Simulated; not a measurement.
Records of electronic-structure calculations.

How settings change the result for glassy 79SiO2-7BaO-7CaO-7Na2O (mol %) (166 atoms). The cell holds 166 atoms: 46 Si, 4 Ba, 4 Ca, 8 Na and 104 O. Its edges and angles: a = 13.295 Å, b = 13.295 Å, c = 13.295 Å, α = 90.0°, β = 90.0°, γ = 90.0°. 166 atoms (46 Si, 4 Ba, 4 Ca, 8 Na, 104 O) placed at random at 2.6 g/cm^3, melted at 4000 K for 10 ps at fixed volume with the Morse and Coulomb pair potential with partial charges (Pedone, Malavasi, Menziani, Cormack and Segre, J. Phys. Chem. B 110, 11780 (2006)). Quenched from 4000 K to 300 K at 50 K/ps and fixed volume, held 10 ps at zero pressure. The calculation used Kohn-Sham DFT, PBE, PAW (set soft_2), plane waves (and 2 further levels or steps), with cutoff 420 eV, 1×1×1 k-mesh, fixed occupations in one of its runs. The free energy per atom is -791.5151 eV/atom. The pressure is 5.879 GPa and the r.m.s. force component is 1.329 eV/Å. The spacing of highest filled and lowest empty level is 3.188 eV. The wall time of the 5 DFT runs is 3.1 min. It took 5 runs, 3.1 min in all on 4 threads of Intel Xeon Platinum 8488C (Sapphire Rapids), shared host (the runs of this entry). No finished run tests a higher cutoff or a denser k-mesh on its own, so convergence there is open. Of the numerical variants, cutoff 350 eV (0.55 %) stays within 1 % of the reference; cutoff 250 eV (10 %) lies over 1 %. Among the changes of functional, dispersion, potentials or spin set against this reference, functional BLYP moves the forces most, by 33 meV/Å r.m.s. (2.5 %). One k-point samples the zone, so gaps and level spacings can miss the band edges. The highest filled and lowest empty levels differ by 3.19 eV (at Γ alone); a semilocal functional tends to put such gaps too low. In a disordered cell it changes from sample to sample, and tail or defect levels can set it. The pressure of 5.9 GPa is that of one thermal frame, in which the classical model's bond lengths enter as well as the volume, without the kinetic term. Only the Γ point is sampled, in a cell whose shortest periodic width is 13 Å. Spin–orbit coupling is left out, which matters for the levels of the heavy elements.

[Hosts, paths, dates, database ids (printed as entryN), source tags and the programs' standing remarks are cut or masked in the printed files.]
